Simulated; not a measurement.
## Optical spectrum of NiGe, level by level

Settings are changed, step by step, from a base run on NiGe.

Method: DFT, PBE, plane-wave PAW, default files, scalar-relativistic, independent-particle optical response without local fields.

Most raw output is cut from this account.

## (1) The structure

The structure is orthorhombic, space group Pnma (No. 62). Conventional cell: a = 5.381 Å, b = 3.428 Å, c = 5.811 Å, α = 90.00°, β = 90.00°, γ = 90.00°. Ge has 6 Ni at 2.33 to 2.49 Å nearest. Ni has 6 Ge at 2.33 to 2.49 Å nearest. Farther neighbours are not listed.

## (2) Spectrum

The spectrum is a sum over vertical transitions between filled and empty bands at the fixed density, so many empty bands are needed.

input.yaml

```yaml
crystal:
  lattice:
    - [5.381, 0.0, 0.0]
    - [0.0, 3.428, 0.0]
    - [0.0, 0.0, 5.811]
  atoms:
    - { symbol: Ge, position: [0.312, 0.75, 0.917] }
    - { symbol: Ge, position: [0.688, 0.25, 0.083] }
    - { symbol: Ge, position: [0.188, 0.25, 0.417] }
    - { symbol: Ge, position: [0.812, 0.75, 0.583] }
    - { symbol: Ni, position: [0.495, 0.75, 0.31] }
    - { symbol: Ni, position: [0.505, 0.25, 0.69] }
    - { symbol: Ni, position: [0.005, 0.25, 0.81] }
    - { symbol: Ni, position: [0.995, 0.75, 0.19] }
kpoints:
  mp_grid: { grid: [4, 7, 4] }
scf:
  occupations: { method: fermi_dirac, width: 0.05 }
hamiltonian:
  xc: pbe
  pseudopotentials: { kind: paw }
output:
  optics:
    e_range: [0, 14]
    de: 0.05
    sigma: 0.15
    drude_damping: 0.03
    nscf_kmesh: { grid: [4, 6, 4] }
    bands: { spectra_wanted_up_to: 14 }
```

On the command line:

```sh
$ dft run input.yaml --threads 4 --pin off --max-ram 8192MiB --backend cpu --events-out ev --progress --plain --runs-dir out
```

Wall time 35 min (4 threads of Intel Xeon at 2.50GHz (Skylake/Cascade Lake), shared host); peak memory 2.6 GiB; 39 min of CPU time.

This step gave:

```
main peak of the optical conductivity above 1 eV, first axis : 4.350 eV
Drude plasma energy, first axis                              : 5.138 eV
bands summed                                                 : 113
spectra valid up to                                          : 24.48 eV
program's estimate of the k-sum error in Im epsilon          : 0.08 %
electrons in the f-sum                                       : 39.23
```

The Im ε has structure finer than the step of the table below, so its rows give means over 0.5 eV, whole bins alone (the curve runs from 0.3 to 14 eV). Peaks (eV: height): E ∥ x 1.90: 27.6, 4.10: 18.0; E ∥ y 3.95: 17.3; E ∥ z 1.55: 28.6, 4.00: 24.8.

Table of Im ε by photon energy; means over each step:

| photon energy (eV) | E ∥ x | E ∥ y | E ∥ z |
| --- | --- | --- | --- |
| 1.0 | 18.6 | 32.2 | 24.7 |
| 1.5 | 21.1 | 32.2 | 27.7 |
| 2.0 | 25.4 | 23.2 | 22.7 |
| 2.5 | 19.8 | 16.9 | 14.5 |
| 3.0 | 15.7 | 13.7 | 13.7 |
| 3.5 | 16.6 | 15.8 | 18.6 |
| 4.0 | 17.7 | 16.8 | 23.1 |
| 4.5 | 16.6 | 13.9 | 15.1 |
| 5.0 | 12.9 | 11.8 | 10.9 |
| 5.5 | 9.82 | 8.81 | 8.85 |
| 6.0 | 7.24 | 6.25 | 6.66 |
| 6.5 | 5.99 | 5.40 | 5.35 |
| 7.0 | 5.09 | 4.95 | 4.25 |
| 7.5 | 3.90 | 3.79 | 3.46 |
| 8.0 | 2.69 | 2.88 | 3.39 |
| 8.5 | 2.57 | 2.77 | 3.33 |
| 9.0 | 2.83 | 2.84 | 3.40 |
| 9.5 | 3.16 | 2.77 | 3.22 |
| 10.0 | 2.80 | 2.68 | 2.84 |
| 10.5 | 2.45 | 2.55 | 2.43 |
| 11.0 | 2.09 | 2.34 | 2.19 |
| 11.5 | 1.99 | 2.04 | 2.09 |
| 12.0 | 1.80 | 1.80 | 1.93 |
| 12.5 | 1.60 | 1.59 | 1.74 |
| 13.0 | 1.38 | 1.39 | 1.50 |
| 13.5 | 1.15 | 1.21 | 1.37 |

## (3) Functional LDA

Another local or semilocal functional on the same cell shows how much of the result is the choice of functional.

This step: DFT, LDA, plane-wave PAW, default files, scalar-relativistic, independent-particle optical response without local fields.

input.yaml, as its differences from that of step 2:

```diff
@@ -19,3 +19,3 @@
 hamiltonian:
-  xc: pbe
+  xc: lda
   pseudopotentials: { kind: paw }
```

Elapsed: 25 min, on 4 threads; peak memory 2.5 GiB.

Read-outs, printed or worked out from the files:

| Property | Result |
| --- | --- |
| main peak of the optical conductivity above 1 eV, first axis | 4.296 eV |
| Drude plasma energy, first axis | 5.099 eV |
| bands summed | 112 |
| spectra valid up to | 24.07 eV |
| electrons in the f-sum | 38.92 |

The runs together, line E ∥ x. Table of Im ε, E ∥ x by photon energy; read off at these points:

| photon energy (eV) | base run | functional LDA |
| --- | --- | --- |
| 0.500 | 31.4 | 35.1 |
| 0.750 | 19.1 | 21.0 |
| 1.000 | 18.3 | 19.9 |
| 1.250 | 19.0 | 20.1 |
| 1.500 | 20.3 | 21.4 |
| 1.750 | 25.5 | 26 |
| 1.900 | 27.6 | 27.8 |
| 2.000 | 26.3 | 26.5 |
| 2.250 | 22.0 | 22.4 |
| 2.500 | 19.4 | 19.9 |
| 2.750 | 18.0 | 18.3 |
| 3.000 | 15.0 | 15.4 |
| 3.250 | 15.9 | 16.5 |
| 3.500 | 16.6 | 16.9 |
| 3.750 | 17.0 | 17.2 |
| 4.000 | 17.9 | 17.9 |
| 4.100 | 18.0 | 18.0 |
| 4.250 | 18.0 | 17.6 |
| 4.500 | 16.7 | 16.3 |
| 4.750 | 14.8 | 14.5 |
| 5.000 | 12.8 | 12.6 |
| 5.250 | 11.3 | 11.1 |
| 5.500 | 9.83 | 9.64 |
| 5.750 | 8.26 | 8.07 |
| 6.000 | 7.19 | 7.03 |
| 6.250 | 6.45 | 6.31 |
| 6.500 | 5.99 | 5.86 |
| 6.750 | 5.56 | 5.44 |
| 7.000 | 5.09 | 4.99 |
| 7.250 | 4.60 | 4.48 |
| 7.500 | 3.88 | 3.74 |
| 7.750 | 3.23 | 3.08 |
| 8.000 | 2.58 | 2.53 |
| 8.250 | 2.50 | 2.46 |
| 8.500 | 2.55 | 2.52 |
| 8.750 | 2.68 | 2.60 |
| 9.000 | 2.78 | 2.70 |
| 9.250 | 3.12 | 3.06 |
| 9.500 | 3.23 | 3.19 |
| 9.750 | 2.98 | 2.96 |
| 10.000 | 2.81 | 2.78 |
| 10.250 | 2.63 | 2.59 |
| 10.500 | 2.46 | 2.43 |
| 10.750 | 2.22 | 2.21 |
| 11.000 | 2.08 | 2.06 |
| 11.250 | 2.01 | 1.98 |
| 11.500 | 2.01 | 1.99 |
| 11.750 | 1.91 | 1.91 |
| 12.000 | 1.80 | 1.79 |
| 12.250 | 1.71 | 1.71 |
| 12.500 | 1.60 | 1.60 |
| 12.750 | 1.50 | 1.50 |
| 13.000 | 1.39 | 1.38 |
| 13.250 | 1.25 | 1.25 |
| 13.500 | 1.14 | 1.14 |
| 13.750 | 1.07 | 1.07 |
| 14.000 | 1.03 | 1.02 |

The conductivity's main peak above 1 eV goes from 4.35 to 4.30 eV and the Drude plasma energy along the first axis goes from 5.14 to 5.10 eV, in 69 % of the base run's time.

## (4) Functional r2SCAN

r2SCAN is a meta-GGA; through the kinetic-energy density it tends to open gaps somewhat over a GGA.

This step: DFT, r2SCAN, plane-wave PAW, default files, scalar-relativistic, independent-particle optical response without local fields.

input.yaml, as its differences from that of step 3:

```diff
@@ -19,3 +19,3 @@
 hamiltonian:
-  xc: lda
+  xc: r2scan
   pseudopotentials: { kind: paw }
```

Run time: 29 min. Hardware: 4 threads; peak memory 3 GiB.

This step gave:

```
main peak of the optical conductivity above 1 eV, first axis : 4.568 eV
Drude plasma energy, first axis                              : 5.342 eV
bands summed                                                 : 113
spectra valid up to                                          : 25.79 eV
program's estimate of the k-sum error in Im epsilon          : 0.1 %
electrons in the f-sum                                       : 40.95
```

The Im ε, E ∥ x has structure finer than the step of the table below, so its rows give means over 0.5 eV, whole bins alone (the curve runs from 0.3 to 14 eV). Peaks (eV: height): base run 1.90: 27.6, 4.10: 18.0; functional r2SCAN 2.00: 26.1, 4.50: 17.3.

The runs together, line E ∥ x. Table of Im ε, E ∥ x by photon energy; means over each step:

| photon energy (eV) | base run | functional r2SCAN |
| --- | --- | --- |
| 1.0 | 18.6 | 15.3 |
| 1.5 | 21.1 | 17.7 |
| 2.0 | 25.4 | 24.2 |
| 2.5 | 19.8 | 19.4 |
| 3.0 | 15.7 | 15.6 |
| 3.5 | 16.6 | 14.5 |
| 4.0 | 17.7 | 16.3 |
| 4.5 | 16.6 | 16.9 |
| 5.0 | 12.9 | 13.8 |
| 5.5 | 9.82 | 10.8 |
| 6.0 | 7.24 | 8.08 |
| 6.5 | 5.99 | 6.29 |
| 7.0 | 5.09 | 5.41 |
| 7.5 | 3.90 | 4.62 |
| 8.0 | 2.69 | 3.37 |
| 8.5 | 2.57 | 2.35 |
| 9.0 | 2.83 | 2.43 |
| 9.5 | 3.16 | 2.69 |
| 10.0 | 2.80 | 3.08 |
| 10.5 | 2.45 | 2.76 |
| 11.0 | 2.09 | 2.46 |
| 11.5 | 1.99 | 2.07 |
| 12.0 | 1.80 | 1.96 |
| 12.5 | 1.60 | 1.81 |
| 13.0 | 1.38 | 1.61 |
| 13.5 | 1.15 | 1.41 |

The conductivity's main peak above 1 eV goes from 4.35 to 4.57 eV and the Drude plasma energy along the first axis goes from 5.14 to 5.34 eV, at about the same cost.

## (5) Cost and result

Times are for 4 threads of Intel Xeon at 2.50GHz (Skylake/Cascade Lake), shared host. The runs compared:

| no. | run | Drude plasma energy, first axis (eV) | main peak of the optical conductivity above 1 eV, first axis (eV) | time | memory (GiB) |
| --- | --- | --- | --- | --- | --- |
| 1 | spectrum | 5.138 | 4.350 | 35 min | 2.6 |
| 2 | functional LDA | 5.099 | 4.296 | 25 min | 2.5 |
| 3 | functional r2SCAN | 5.342 | 4.568 | 29 min | 3.0 |

## (6) Summary of results

- main peak of the optical conductivity above 1 eV, first axis: 4.35 eV
- Drude plasma energy, first axis: 5.14 eV

In words: The Drude plasma energy along the first axis moves most in “functional r2SCAN” (+4 %). It changes by under 1 % in “functional LDA”. Along x the bare Drude plasma energy is 5.1 eV; Re ε first rises through zero at 1.07 eV, far lower, because interband transitions screen the carriers. Im ε is 19 there, so the loss peak at that energy is weak. Across the runs of step 5 the Drude plasma energy, first axis runs from 5.10 eV (functional LDA) to 5.34 eV (functional r2SCAN). In the base run ε includes the program's bounded estimate of what the bands above those summed add. The carriers' damping of 0.03 eV is typed, not computed; at 0.8 eV the carriers give 8 % of Im ε along the first axis; the rest comes from the sum over bands, which at low energy also holds close bands and the noise of the mesh. The run has no spin polarisation. A start with parallel moments lost them; other magnetic orders weren't tried. The Fermi-Dirac width of 0.05 eV acts as an electron temperature of 580 K in the carriers' term.

[Logs are printed without paths, hosts, clocks, repeated set-up lines and the standing remarks that a program may print on its own settings, such as how far it seeks lower states.]

[Hosts, paths, dates, database ids (printed as entryN), source tags and the programs' standing remarks are cut or masked in the printed files.]
